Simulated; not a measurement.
**Collinear magnetic orders of Cr2HgS4**

Wanted: the moments of Cr2HgS4 and the energy of each order that was tried.

Program: an electronic-structure code. Level of theory: PBE with U = 3.5 eV on Cr d; plane-wave spin-polarised DFT, collinear, default PAW files, self-consistent single point. Results are calculated unless marked as measured.

This is a report of a sequence of runs, with most program output left out.

### 1. Starting point

Symmetry: Fd-3m, No. 227, cubic system. The conventional cell has a = 10.300 Å, b = 10.300 Å, c = 10.300 Å, α = 90.00°, β = 90.00°, γ = 90.00°. Cr has 6 S at 2.42 Å nearest. Nearest to Hg lie 4 S at 2.51 Å. Nearest to S lie 3 Cr at 2.42 Å and 1 Hg at 2.51 Å. Farther neighbours and most contacts between anions are not listed.

Coordinates:

```cif
data_structure
_symmetry_space_group_name_H-M 'Fd-3m:1'
_symmetry_Int_Tables_number 227
_cell_length_a 10.3005
_cell_length_b 10.3005
_cell_length_c 10.3005
_cell_angle_alpha 90.000
_cell_angle_beta 90.000
_cell_angle_gamma 90.000
_cell_volume 1092.88
loop_
_atom_site_label
_atom_site_type_symbol
_atom_site_symmetry_multiplicity
_atom_site_Wyckoff_symbol
_atom_site_fract_x
_atom_site_fract_y
_atom_site_fract_z
_atom_site_occupancy
Cr1 Cr 16 d 0.12500 0.62500 0.12500 1
Hg1 Hg 8 a 0.50000 0.00000 0.50000 1
S1 S 32 e 0.10907 0.39093 0.10907 1
```

### 2. Run 1 (ferro ++++)

The first start has every moment pointing the same way.

The input, input.yaml:

```yaml
crystal:
  lattice:
    - [0.0, 5.15024556, 5.15024556]
    - [5.15024556, 0.0, 5.15024556]
    - [5.15024556, 5.15024556, 0.0]
  atoms:
    - { symbol: Cr, position: [0.125, 0.125, 0.125], spin: 3.0 }
    - { symbol: Cr, position: [0.625, 0.125, 0.125], spin: 3.0 }
    - { symbol: Cr, position: [0.125, 0.125, 0.625], spin: 3.0 }
    - { symbol: Cr, position: [0.125, 0.625, 0.125], spin: 3.0 }
    - { symbol: Hg, position: [0.5, 0.5, 0.5] }
    - { symbol: Hg, position: [0.75, 0.75, 0.75] }
    - { symbol: S, position: [0.89092551, 0.32722347, 0.89092551] }
    - { symbol: S, position: [0.35907449, 0.35907449, 0.92277653] }
    - { symbol: S, position: [0.35907449, 0.35907449, 0.35907449] }
    - { symbol: S, position: [0.92277653, 0.35907449, 0.35907449] }
    - { symbol: S, position: [0.89092551, 0.89092551, 0.89092551] }
    - { symbol: S, position: [0.32722347, 0.89092551, 0.89092551] }
    - { symbol: S, position: [0.35907449, 0.92277653, 0.35907449] }
    - { symbol: S, position: [0.89092551, 0.89092551, 0.32722347] }
magnetization:
  spin_polarized: true
kpoints:
  mp_grid: { grid: [6, 6, 6] }
hamiltonian:
  xc: pbe
  hubbard: { sites: [{ species: Cr, l: d, u_eff: 3.5 }] }
scf:
  occupations: { method: fermi_dirac, width: 0.1 }
checkpoint:
  write: ground.run
  compress: false
  write_wavefunctions: false
  write_every: 100000
```

The run is started by

```bash
dft run input.yaml --threads 4 --pin off --max-ram 15360MiB --backend cpu --events-out ev --progress --plain --runs-dir out
```

Wall time 29 s (4 threads of Arm Neoverse V1, shared host); peak memory 1.4 GiB; 1.8 min of CPU time.

Site moment by atom:

```tsv
atom	site moment (μB)
Cr1	2.96
Cr2	2.96
Cr3	2.96
Cr4	2.96
Hg5	-0.01
Hg6	-0.01
S7	-0.15
S8	-0.15
S9	-0.15
S10	-0.15
S11	-0.15
S12	-0.15
S13	-0.15
S14	-0.15
```

The run ends ferromagnetic, with moments up to 2.96 μB.

### 3. Start 2: antiferro ++−−

Opposed moments come next; the k mesh has the same density, so that energies compare.

The shells start from the occupation matrices of the lowest run so far, in the hope that the orders share one orbital state.

The input, input.yaml:

```yaml
crystal:
  lattice:
    - [0.0, 5.15024556, 5.15024556]
    - [5.15024556, 0.0, 5.15024556]
    - [5.15024556, 5.15024556, 0.0]
  atoms:
    - { symbol: Cr, position: [0.125, 0.125, 0.125], spin: 3.0 }
    - { symbol: Cr, position: [0.625, 0.125, 0.125], spin: 3.0 }
    - { symbol: Cr, position: [0.125, 0.125, 0.625], spin: -3.0 }
    - { symbol: Cr, position: [0.125, 0.625, 0.125], spin: -3.0 }
    - { symbol: Hg, position: [0.5, 0.5, 0.5] }
    - { symbol: Hg, position: [0.75, 0.75, 0.75] }
    - { symbol: S, position: [0.89092551, 0.32722347, 0.89092551] }
    - { symbol: S, position: [0.35907449, 0.35907449, 0.92277653] }
    - { symbol: S, position: [0.35907449, 0.35907449, 0.35907449] }
    - { symbol: S, position: [0.92277653, 0.35907449, 0.35907449] }
    - { symbol: S, position: [0.89092551, 0.89092551, 0.89092551] }
    - { symbol: S, position: [0.32722347, 0.89092551, 0.89092551] }
    - { symbol: S, position: [0.35907449, 0.92277653, 0.35907449] }
    - { symbol: S, position: [0.89092551, 0.89092551, 0.32722347] }
magnetization:
  spin_polarized: true
kpoints:
  mp_grid: { grid: [6, 6, 6] }
hamiltonian:
  xc: pbe
  hubbard:
    occupation_matrices:
      a0_more:
        matrix:
          - [0.5205, 0.0019, 0.0019, 0.0, 0.0038]
          - [0.0019, 0.9849, -0.0021, 0.0033, 0.0021]
          - [0.0019, -0.0021, 0.9849, -0.0033, 0.0021]
          - [0.0, 0.0033, -0.0033, 0.5205, 0.0]
          - [0.0038, 0.0021, 0.0021, 0.0, 0.9849]
      a0_less:
        matrix:
          - [0.2517, -0.0037, -0.0037, 0.0, -0.0074]
          - [-0.0037, 0.0536, 0.0021, -0.0064, -0.0021]
          - [-0.0037, 0.0021, 0.0536, 0.0064, -0.0021]
          - [0.0, -0.0064, 0.0064, 0.2517, 0.0]
          - [-0.0074, -0.0021, -0.0021, 0.0, 0.0536]
      a1_more:
        matrix:
          - [0.5205, -0.0019, 0.0019, 0.0, -0.0038]
          - [-0.0019, 0.9849, 0.0021, -0.0033, 0.0021]
          - [0.0019, 0.0021, 0.9849, -0.0033, -0.0021]
          - [0.0, -0.0033, -0.0033, 0.5205, 0.0]
          - [-0.0038, 0.0021, -0.0021, 0.0, 0.9849]
      a1_less:
        matrix:
          - [0.2517, 0.0037, -0.0037, 0.0, 0.0074]
          - [0.0037, 0.0536, -0.0021, 0.0064, -0.0021]
          - [-0.0037, -0.0021, 0.0536, 0.0064, 0.0021]
          - [0.0, 0.0064, 0.0064, 0.2517, 0.0]
          - [0.0074, -0.0021, 0.0021, 0.0, 0.0536]
      a2_more:
        matrix:
          - [0.5205, -0.0019, -0.0019, 0.0, 0.0038]
          - [-0.0019, 0.9849, -0.0021, -0.0033, -0.0021]
          - [-0.0019, -0.0021, 0.9849, 0.0033, -0.0021]
          - [0.0, -0.0033, 0.0033, 0.5205, 0.0]
          - [0.0038, -0.0021, -0.0021, 0.0, 0.9849]
      a2_less:
        matrix:
          - [0.2517, 0.0037, 0.0037, 0.0, -0.0074]
          - [0.0037, 0.0536, 0.0021, 0.0064, 0.0021]
          - [0.0037, 0.0021, 0.0536, -0.0064, 0.0021]
          - [0.0, 0.0064, -0.0064, 0.2517, 0.0]
          - [-0.0074, 0.0021, 0.0021, 0.0, 0.0536]
      a3_more:
        matrix:
          - [0.5205, 0.0019, -0.0019, 0.0, -0.0038]
          - [0.0019, 0.9849, 0.0021, 0.0033, -0.0021]
          - [-0.0019, 0.0021, 0.9849, 0.0033, 0.0021]
          - [0.0, 0.0033, 0.0033, 0.5205, 0.0]
          - [-0.0038, -0.0021, 0.0021, 0.0, 0.9849]
      a3_less:
        matrix:
          - [0.2517, -0.0037, 0.0037, 0.0, 0.0074]
          - [-0.0037, 0.0536, -0.0021, -0.0064, 0.0021]
          - [0.0037, -0.0021, 0.0536, -0.0064, -0.0021]
          - [0.0, -0.0064, -0.0064, 0.2517, 0.0]
          - [0.0074, 0.0021, -0.0021, 0.0, 0.0536]
    sites:
      - { site: 0, l: d, u_eff: 3.5, starting_ns: [{ spin: up, occupation_matrix: a0_more }, { spin: down, occupation_matrix: a0_less }] }
      - { site: 1, l: d, u_eff: 3.5, starting_ns: [{ spin: up, occupation_matrix: a1_more }, { spin: down, occupation_matrix: a1_less }] }
      - { site: 2, l: d, u_eff: 3.5, starting_ns: [{ spin: up, occupation_matrix: a2_less }, { spin: down, occupation_matrix: a2_more }] }
      - { site: 3, l: d, u_eff: 3.5, starting_ns: [{ spin: up, occupation_matrix: a3_less }, { spin: down, occupation_matrix: a3_more }] }
scf:
  occupations: { method: fermi_dirac, width: 0.1 }
  lower_state_search: "off"
checkpoint:
  write: ground.run
  compress: false
  write_wavefunctions: false
  write_every: 100000
```

It took 1.9 min on 4 threads; peak memory 3 GiB; 7.6 min of CPU time.

Site moment by atom:

```tsv
atom	site moment (μB)
Cr1	2.89
Cr2	2.89
Cr3	-2.89
Cr4	-2.89
Hg5	0.00
Hg6	0.00
S7	-0.05
S8	-0.05
S9	0.05
S10	0.05
S11	0.05
S12	0.05
S13	-0.05
S14	-0.05
```

The run ends antiferromagnetic, with moments up to 2.89 μB, 17.9 meV an atom above the first run in free energy.

### 4. Order 3, typed as ferri +++−

The density is converged from the given moments; the state reached depends on that start.

To compare like with like, the orbital state of the lowest run so far is carried over.

input.yaml, as its differences from that of step 3:

```diff
@@ -8,3 +8,3 @@
     - { symbol: Cr, position: [0.625, 0.125, 0.125], spin: 3.0 }
-    - { symbol: Cr, position: [0.125, 0.125, 0.625], spin: -3.0 }
+    - { symbol: Cr, position: [0.125, 0.125, 0.625], spin: 3.0 }
     - { symbol: Cr, position: [0.125, 0.625, 0.125], spin: -3.0 }
@@ -87,3 +87,3 @@
       - { site: 1, l: d, u_eff: 3.5, starting_ns: [{ spin: up, occupation_matrix: a1_more }, { spin: down, occupation_matrix: a1_less }] }
-      - { site: 2, l: d, u_eff: 3.5, starting_ns: [{ spin: up, occupation_matrix: a2_less }, { spin: down, occupation_matrix: a2_more }] }
+      - { site: 2, l: d, u_eff: 3.5, starting_ns: [{ spin: up, occupation_matrix: a2_more }, { spin: down, occupation_matrix: a2_less }] }
       - { site: 3, l: d, u_eff: 3.5, starting_ns: [{ spin: up, occupation_matrix: a3_less }, { spin: down, occupation_matrix: a3_more }] }
```

It took 2.2 min on 4 threads; peak memory 3 GiB; 8.5 min of CPU time.

Site moment by atom:

```tsv
atom	site moment (μB)
Cr1	2.92
Cr2	2.92
Cr3	2.92
Cr4	-2.86
Hg5	0.00
Hg6	0.00
S7	-0.15
S8	-0.05
S9	-0.05
S10	-0.05
S11	-0.05
S12	-0.05
S13	-0.15
S14	-0.05
```

The run ends ferrimagnetic, with moments up to 2.92 μB, 13.5 meV an atom above the first run in free energy.

### 5. Ranking

Lowest of the starts tried; no proof of the ground state. Ranking, by row:

```tsv
typed order	final state	order kept	energy over the lowest (meV an atom)	energy (meV a magnetic atom)	largest moment (μB)	net moment (μB a cell)	atoms
ferro ++++	ferromagnetic	yes	0	0	2.957	12	14
ferri +++-	ferrimagnetic	yes	13.47	47.15	2.924	6	14
antiferro ++--	antiferromagnetic	yes	17.93	62.77	2.891	0	14
```

### 6. Do the couplings give these energies?

Couplings from a run on the lowest state (constrained moments), the nearest shells, then any above a tenth of the largest J:

```tsv
pair	distance (Å)	mean J (meV)	range within the shell (meV)
Cr–Cr	3.64	8.24	0
Cr–Cr	6.31	-0.0211	0
Cr–Cr	7.28	-0.412	0.014
Cr–Cr	8.14	0.0500	0
Cr–Cr	9.64	3.0e-4	0
```

With E = −Σ J e·e over ordered pairs, summed pair by pair out to 10.30 Å, the orders cost (meV a magnetic atom):

```tsv
typed order	self-consistent	from the couplings
ferro ++++	0.0	0.0
ferri +++-	47.1	49.8
antiferro ++--	62.8	66.4
```

### 7. Summary of results

```json
{
  "lowest state found": "ferromagnetic (typed ferro ++++)",
  "largest site moment in that state": "2.96 μB",
  "net moment a cell in that state": "12 μB",
  "next state": "ferrimagnetic, 47.1 meV a magnetic atom higher"
}
```

In words: Of the runs that finished, the ferromagnetic state from the start «ferro ++++» lies lowest, with moments up to 2.96 μB, 47 meV a magnetic atom below the next, a ferrimagnetic state. The moments on Cr change by no more than 4 % between the orders, so they keep their size. The couplings rank the orders as the self-consistent runs do; the largest miss is 3.65 meV, on an order at 62.8 meV.

To bear in mind: Only 3 distinct collinear end states were compared; further patterns, canted and longer-period orders are not in the ranking. The cell is a computed entry of a database, at its computed volume; whether it is the phase that this substance takes at low temperature was not checked, so the results belong to this structure alone.

[Logs and program files are shortened in this print: banners, set-up blocks, solver, clock and traceback lines can be left out without a mark of their own.]

[Logs are printed without paths, hosts, clocks, repeated set-up lines and the standing remarks that a program may print on its own settings, such as how far it seeks lower states.]

[Hosts, paths, dates, database ids (printed as entryN), source tags and the programs' standing remarks are cut or masked in the printed files.]

[Where a cell is said to come from a database of computed structures, the database is the Materials Project.]
